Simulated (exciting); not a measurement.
Consider RbNO3, space group R3m.

```
Rb O N
1.0
     2.81972    1.62797    3.46027
    -2.81972    1.62797    3.46027
     0.00000   -3.25594    3.46027
Rb O N
1 3 1
Direct
  0.50509 0.50509 0.50509
  0.09510 0.09510 0.70556
  0.70556 0.09510 0.09510
  0.09510 0.70556 0.09510
  0.96626 0.96626 0.96626
```

Absorber: atom 5, with 3 O at 1.27 Å (trigonal planar, site symmetry 3m). Method: exciting, all-electron LAPW+lo, PBEsol, exchange and screened direct term (singlet BSE), 3×3×3 shifted k points, 38 conduction bands, |G+q| up to 3 bohr⁻¹, full RPA screening with nempty = 67, Lorentzian half width 0.45 eV.

Predict the N K near-edge structure at this level.

Bound core exciton? Yes on this mesh: the first bright state (over 5 % of the brightest) lies at -7.24 eV from the Kohn–Sham onset; weaker or dark states reach down to -7.48 eV. Maxima (height): -7.3 eV (0.48) and 0.5 eV (1.00).

Energy from the Kohn–Sham onset, core level to the lowest empty state found on the meshes used; Im ε in relative units:

| E (eV) | Im ε |
| --- | --- |
| -9.5 | 0.02 |
| -9.0 | 0.03 |
| -8.5 | 0.06 |
| -8.0 | 0.13 |
| -7.5 | 0.36 |
| -7.0 | 0.38 |
| -6.5 | 0.14 |
| -6.0 | 0.06 |
| -5.5 | 0.04 |
| -5.0 | 0.03 |
| -4.5 | 0.02 |
| -4.0 | 0.02 |
| -3.5 | 0.02 |
| -3.0 | 0.02 |
| -2.5 | 0.03 |
| -2.0 | 0.04 |
| -1.5 | 0.05 |
| -1.0 | 0.09 |
| -0.5 | 0.17 |
| 0.0 | 0.42 |
| 0.5 | 0.98 |
| 1.0 | 0.51 |
| 1.5 | 0.23 |
| 2.0 | 0.17 |
| 2.5 | 0.17 |
| 3.0 | 0.17 |
| 3.5 | 0.12 |
| 4.0 | 0.09 |
| 4.5 | 0.07 |
| 5.0 | 0.06 |
| 5.5 | 0.05 |
| 6.0 | 0.04 |
| 6.5 | 0.03 |
| 7.0 | 0.03 |
| 7.5 | 0.03 |
| 8.0 | 0.03 |
| 8.5 | 0.02 |
| 9.0 | 0.03 |
| 9.5 | 0.02 |
| 10.0 | 0.02 |
| 10.5 | 0.03 |
| 11.0 | 0.03 |
| 11.5 | 0.03 |
| 12.0 | 0.02 |
| 12.5 | 0.02 |
| 13.0 | 0.03 |
| 13.5 | 0.03 |
| 14.0 | 0.03 |
| 14.5 | 0.02 |
| 15.0 | 0.02 |
| 15.5 | 0.02 |
| 16.0 | 0.02 |
| 16.5 | 0.02 |
| 17.0 | 0.02 |
| 17.5 | 0.02 |
| 18.0 | 0.02 |
| 18.5 | 0.02 |
| 19.0 | 0.03 |
| 19.5 | 0.03 |
| 20.0 | 0.04 |
| 20.5 | 0.03 |
| 21.0 | 0.03 |
| 21.5 | 0.03 |
| 22.0 | 0.03 |

A mesh of 27 points doesn't converge binding energies, and fine structure above the first lines is partly noise of the mesh. Exchange and the short-range direct term aren't converged in the kernel cutoff. The zero comes from the unshifted 3×3×3 ground-state mesh; it is exact only where the band minimum lies on that mesh. The Kohn–Sham onset, 383 eV, is no photon energy: the scale needs a rigid shift. No quasiparticle correction widens the gap or stretches the bands. Vibrations and energy-dependent lifetimes are left out. The structure is a Materials Project entry, computed there, and may be a hypothetical form.

Measured cost of this study's runs, whether or not they are used above (exciting, PBEsol, LAPW, RbNO3, 5 atoms, k-mesh 3×3×3), all on 4 MPI ranks of Intel Xeon at 2.50GHz (Skylake/Cascade Lake), shared host:

| run | empty bands | runs | wall time |
| --- | --- | --- | --- |
| SCF | – | 2 | 18 to 20 min each |
| core-level BSE | 38 | 1 | 38 min |

Each time is that of one step. Some steps read the files of earlier runs, which need not all be listed here.

[Banner, clock and machine lines of the logs are left out without a mark of their own.]

[Logs are printed without paths, hosts, clocks, repeated set-up lines and the standing remarks that a program may print on its own settings, such as how far it seeks lower states.]

[Hosts, paths, dates, database ids (printed as entryN), source tags and the programs' standing remarks are cut or masked in the printed files.]
